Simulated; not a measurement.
# SiO2 (P3_121): V_O, q = +1, part 2 of 2

How does the lattice of SiO2 (P3_121) respond to V_O at charge +1, and which states lie at the filling edge? The model is a cell of 54 host atoms with 1 O taken out.

Plane-wave PAW DFT, r2SCAN; relaxation and single points of a defect supercell at fixed charge in a uniform background.

So far: Set-up; Relaxation, r2SCAN.

### Step 2. Relaxation, r2SCAN (continued)

Level of this step: plane-wave PAW DFT, r2SCAN; relaxation of all atoms of a defect supercell at fixed charge in a uniform background; PAW set soft_1.

Step by step:

```
step  energy less that of the first step (eV)  largest force component (eV/Å)
   1                                   0.0000                          4.3189
   2                                  -1.3147                          2.6780
   3                                  -2.3045                          0.7327
   4                                  -2.3804                          0.0924
   5                                  -2.3928                          0.1022
   6                                  -2.3968                          0.1066
   7                                  -2.3997                          0.0240
   8                                  -2.4004                          0.0235
   9                                  -2.4005                          0.0052
```

The atoms that moved most (Å, from the sites as typed, ahead of the random displacement, the mean shift of all atoms taken out):

```
atom      dx      dy      dz  length
 O46   0.240  -0.191  -0.274   0.412
 O10  -0.095   0.155   0.112   0.213
 O27  -0.039   0.138  -0.135   0.197
 O41   0.035  -0.139   0.131   0.195
 O42   0.088  -0.098  -0.084   0.156
 O49   0.113  -0.048  -0.063   0.138
 O18   0.080  -0.059  -0.093   0.137
 O25  -0.094   0.055  -0.040   0.116
```

The largest force component ends at 0.0052 eV/Å, within the tolerance of 0.02 eV/Å. The energy fell by 2.40 eV, counted from the randomly displaced start.

The atoms nearest to the centre after the run:

```
atom  distance (Å)
Si35         1.568
Si29         1.643
 O46         2.280
 O10         2.493
 O26         2.540
 O42         2.556
 O49         2.557
 O45         2.615
```

### Step 3. Levels and charges at this geometry

Defect states can disperse in a cell of this size, so the energy is taken again at a 2×2×2 shifted mesh, on the relaxed structure. This run also reports how far each state near the gap is spread, and the spin density at the nuclei.

The sampling is now a 2×2×2 shifted mesh.

Contents of qp1_M1.point/input.yaml:

```yaml
crystal:
  checkpoint: "../qp1_M1.relax.run"
  host: checkpoint
total_charge: 1
basis:
  ecutwfc: 500
  xc_grid: 2
hamiltonian:
  xc: r2scan
  pseudopotentials: { kind: paw, paw: { folder: soft_1 } }
kpoints:
  mp_grid: { grid: [2, 2, 2], shift: [0.5, 0.5, 0.5] }
magnetization:
  spin_polarized: true
  initial_magnetization: 1
  spin_locking: { lock_magnetization: hard }
scf:
  occupations: { method: fermi_dirac, width: 0.01 }
  max_iter: 60
output:
  forces: true
  eigenvalues: true
  charged_corrections:
    epsilon: [2.49, 2.49, 2.52]
    static_epsilon: [4.64, 4.64, 4.86]
    defect_position: [0.480871, 0.374954, 0.558959]
  eigenstates: { localisation: true }
  populations: true
  efg: {}
checkpoint:
  read: "../qp1_M1.relax.run"
  write: "../qp1_M1.point.run"
  compress: false
  write_wavefunctions: false
  write_every: 100000
```

The run is started by

```sh
> dft run input.yaml --threads 4 --pin off --max-ram 7536MiB --backend cpu --events-out ev --progress --plain --runs-dir out
```

Numbers of over 12 decimals in the logs are rounded to 6 here.

The program printed:

```text
[...]
crystal.checkpoint: the structure is that of <dir>, a `relax` run, at its step 9: its result, under r2scan at a charge of 1 e; 53 atoms read, 0 with a starting moment; crystal.structure_sha256 for this input is
[...]
Crystal: 53 atoms, lattice volume = 681.598 Å³
Basis set: ecut = 500 eV, 17319 PW (Γ), exchange–correlation on 128×128×160 points (8 copies of the dense FFT grid, shifted against one another)
Bands: 194, of which v1, the nominal top of the filled ones, is band 141 counted from 1 (140 counted from 0)
Symmetry: 1 space group operations
[...]
k-points: 4 of 8 (time reversal used)
[...]
Stability of the state it starts from, as read at its close in the collinear treatment: not read, because the mixer in use, unlike msr1, does not test its closes by its own steps (another_mixer); its run was given moments
Starting moments: Σ|m| = 1 μB on 53 of 53 sites; this step starts from the density that it was given
[...]
SCF iter   6: F=-31473.281509 eV  HF=-31473.281509 eV  |F-HF|=9.43e-9  |Δ(HF+E_count)|=   1.90e-8  Δρ=1.18e-6 (↑1.16e-6 ↓1.18e-6)  dr2=2.64e-8  dr2_τ=2.85e-10  dr2_m=9.70e-11  M=1.000 μB ∫|m|=1.069 μB  ethr=2.42e-11  ⟨swp⟩=3.5  Hψ=3502  notcnv=0
SCF 1 converged in 6 iterations: F = -31473.281509 eV  dr2 = 2.64e-8
[...]
this state was not tested for a lower state beside it, because the mixer in use, unlike msr1, does not test its closes by its own steps (another_mixer; see scf.mixing.algorithm and scf.lower_state_search)
SCF converged after 6 iterations
Magnetization: 1.0000 μB (141.0000 up, 140.0000 down)
Absolute magnetization: 1.0730 μB (∫|ρ↑−ρ↓|, with the PAW one-centre terms)
[...]
Per-site moments (μB) at R_I (Å): [(4.9316995243736965e-5, 0.666466), (-4.571144942990283e-6, 0.664956), (6.103321764599379e-6, 0.665407), [... 50 left out ...]
Free energy (F): -31473.281509 eV
[...]
Internal energy: -31473.281509 eV  (E = F + TS)
E sigma→0 (E₀):  -31473.281509 eV
Fermi energy:    3.721710 (↑ 5.229604, ↓ 3.379796) eV
[...]
--- Forces (eV/Å), atoms counted from 1 ---
  atom   1  Si    -0.00149039     0.00029948    -0.00497554
  atom   2  Si    -0.00118440    -0.00035360    -0.00451774
  [... 7 atoms left out ...]
  atom  10  O      0.00179737     0.00317510     0.00510749
  [... 1 atom left out ...]
  atom  12  O     -0.00175264     0.00097352     0.00192264
  [... 10 atoms left out ...]
  atom  23  O      0.00167165     0.00280701    -0.00308949
  [... 2 atoms left out ...]
  atom  26  O     -0.00552755    -0.00103541     0.00131560
  [... 2 atoms left out ...]
  atom  29  Si     0.00483599    -0.00910382    -0.00425259
  [... 5 atoms left out ...]
  atom  35  Si    -0.00092940     0.00054029     0.01077559
  [... 6 atoms left out ...]
  atom  42  O     -0.00272501    -0.00544100    -0.00727905
  [... 2 atoms left out ...]
  atom  45  O     -0.00438594     0.00608772    -0.00222411
  atom  46  O      0.00087564    -0.00185070     0.00021437
  [... 2 atoms left out ...]
  atom  49  O      0.00000269    -0.00402359    -0.01042504
  [... 4 atoms left out ...]
  max |Σ_I F_I| component: 1.40e-3 eV/Å
--- PAW observables at the nuclei: V_zz in 10²¹ V/m², potentials from the cell's mean, atoms counted from 1 ---
  [... 18 lines on atoms farther from the defect left out ...]
  atom  10  O  V_zz =    +9.575082   η = 0.4281   by run symmetry: allowed
            electrostatic potential = -618.513821 V   contact ρ = 2152.315994 e/Å³   contact ρ_s (e/Å³): all electrons +0.311941, valence +0.406486
  [... 2 lines on atoms farther from the defect left out ...]
  atom  12  O  V_zz =    +9.009786   η = 0.1524   by run symmetry: allowed
[...]
atom  23  O  V_zz =    +8.860974   η = 0.2477   by run symmetry: allowed
[...]
atom  26  O  V_zz =    +9.874058   η = 0.3186   by run symmetry: allowed
[...]
atom  29  Si V_zz =    +5.931199   η = 0.1044   by run symmetry: allowed
[...]
atom  35  Si V_zz =    +6.277668   η = 0.2352   by run symmetry: allowed
[...]
atom  42  O  V_zz =    +9.130324   η = 0.0571   by run symmetry: allowed
[...]
atom  45  O  V_zz =    +9.454852   η = 0.1808   by run symmetry: allowed
[...]
atom  46  O  V_zz =    +9.889910   η = 0.3048   by run symmetry: allowed
[...]
atom  49  O  V_zz =    +9.704479   η = 0.1668   by run symmetry: allowed
[...]
F Makov-Payne    = n/a  (the rows are of the electrons' constant alone; dft place-levels tells what screens the charge)
[...]
--- Band table (eV; the first three rows and the last of 8) ---
[...]
[... further k-points left out ...]
--- Löwdin populations: 53 sites ---
  site symbol       q [e]    m [muB]
     0     Si      2.1886     0.0001
     1     Si      2.1928     0.0000
  [... 7 atoms left out ...]
     9      O      6.7521     0.0578
  [... 1 atom left out ...]
    11      O      6.7881     0.0006
  [... 10 atoms left out ...]
    22      O      6.7908     0.0008
  [... 2 atoms left out ...]
    25      O      6.7595     0.0255
  [... 2 atoms left out ...]
    28     Si      2.3977     0.3327
  [... 5 atoms left out ...]
    34     Si      2.3795     0.2823
  [... 6 atoms left out ...]
    41      O      6.7500     0.0585
  [... 2 atoms left out ...]
    44      O      6.7556     0.0479
    45      O      6.7543     0.0477
  [... 2 atoms left out ...]
    48      O      6.7529     0.0321
  [... 4 atoms left out ...]
  spilling = 0.013803 (of n_electrons = 281.000000)
```

Run time: 1.9 min. Hardware: 4 threads of Arm Neoverse V2, shared host; peak memory 3.6 GiB; 7.4 min of CPU time.

Reading the cycles: dr2 is the Hartree energy of the density residual (eV), the measure of convergence; HF is the Harris–Foulkes estimate of the energy, which meets the free energy F at convergence.

Under r2SCAN at a 2×2×2 shifted mesh the largest force component on this structure is 0.01 eV/Å.

States next to the filling edge at the first k-point, on the run's own zero (eigenstates.tsv). The participation number counts the atoms that a state is spread over, of 53; bands count from 0.

```
spin  band  energy (eV)  occupation  participation  largest share on  share
down   134        1.715        1.00           24.1               O40   0.08
down   135        1.782        1.00           27.0               O43   0.08
down   136        1.827        1.00           19.0               O23   0.10
down   137        1.850        1.00           27.3               O13   0.08
down   138        1.889        1.00           21.5               O19   0.12
down   139        1.931        1.00           17.5               O20   0.13
down   140        4.840        0.00            5.1              Si29   0.31
down   141        8.889        0.00            9.4              Si29   0.21
down   142        9.789        0.00           29.9              Si29   0.09
down   143       10.151        0.00           38.4              Si35   0.05
down   144       10.248        0.00           33.2              Si35   0.07
  up   135        1.776        1.00           27.2               O43   0.07
  up   136        1.824        1.00           18.9               O23   0.10
  up   137        1.845        1.00           27.2               O13   0.08
  up   138        1.884        1.00           21.8               O19   0.11
  up   139        1.927        1.00           17.1               O20   0.13
  up   140        2.620        1.00            6.7              Si29   0.26
  up   141        7.827        0.00            5.0              Si35   0.31
  up   142        9.563        0.00           34.6              Si29   0.07
  up   143        9.946        0.00           20.3              Si35   0.12
  up   144       10.005        0.00           25.8              Si29   0.10
  up   145       10.419        0.00           30.1              Si35   0.08
```

Under r2SCAN at the first k-point of a 2×2×2 shifted mesh, the highest filled state is spin up, spread over 7 of 53 atoms, and the lowest empty one, 2.22 eV above it, is spin down, spread over 5 of 53 atoms.

Löwdin populations of the atoms near the centre, and their excess over far atoms of the same element, which can also hold differences between inequivalent host sites (the log counts sites from 0):

```
atom  distance from the centre (Å)  electrons  excess
Si35                          1.57      2.379   0.189
Si29                          1.64      2.398   0.207
 O46                          2.28      6.754  -0.031
 O10                          2.49      6.752  -0.033
 O26                          2.54      6.759  -0.025
 O42                          2.56      6.750  -0.035
 O49                          2.56      6.753  -0.032
 O45                          2.62      6.756  -0.029
```

The largest moments in the atoms' spheres: O42 0.05, O10 0.05, O45 0.04, O46 0.04, Si29 0.03, O49 0.03 μB.

Contact couplings A = (2/3) μ0 ge μB gN μN ρs / (2S h), for each element's most abundant magnetic isotope:

```
atom  isotope  distance from the centre (Å)  contact spin density (e/Å³)  A (MHz)
Si29     29Si                          1.64                         2.54   -334.8
Si35     29Si                          1.57                         2.02   -266.3
 O45      17O                          2.62                        0.645    -57.9
 O26      17O                          2.54                        0.466    -41.9
 O42      17O                          2.56                        0.456    -41.0
 O49      17O                          2.56                        0.415    -37.3
 O46      17O                          2.28                        0.390    -35.1
 O10      17O                          2.49                        0.312    -28.0
Si34     29Si                          4.15                        0.110    -14.5
 Si5     29Si                          4.15                       0.0914    -12.0
```

### Step 4. Results

- charge: +1
- total moment: 1.00 μB, locked in the input
- energy gained in the first finished relaxation of this state as set up: 2.40 eV, from the randomly displaced start
- largest displacement from the ideal sites: 0.41 Å
- atoms nearest to the centre: Si 1.57, Si 1.64, O 2.28, O 2.49, O 2.54, O 2.56, O 2.56, O 2.62 Å
- highest filled state at the first k-point: spin up, spread over 7 of 53 atoms
- lowest empty state at the first k-point: 2.22 eV above it, spin down, spread over 5 of 53 atoms
- largest contact hyperfine coupling: -335 MHz (29Si, Si29)

In words: At charge +1 the cell relaxes by 2.40 eV from its start (a figure that depends in part on that start) in its first finished relaxation; after the last one (r2SCAN) atoms stand up to 0.41 Å from the ideal sites; at the first k-point the highest filled state is spread over 7 of 53 atoms and the lowest empty one lies 2.22 eV above it. The energy fell by 2.401 eV from the randomly displaced start; against the sites as typed, O46 ends farthest off, by 0.41 Å, once the mean shift is taken out. Keep in mind: the images are only 8.5 Å apart; r2SCAN makes the gap too small and tends to spread out bound carriers.

[Logs are printed without paths, hosts, clocks, repeated set-up lines and the standing remarks that a program may print on its own settings, such as how far it seeks lower states.]

[Hosts, paths, dates, database ids (printed as entryN), source tags and the programs' standing remarks are cut or masked in the printed files.]

[A defect's name tells the site on which it was built; relaxed atoms can leave that site.]

[For some hosts the program warned that the k-mesh of the response run may be too coarse for force constants and the static dielectric constant; such warnings are not shown here.]
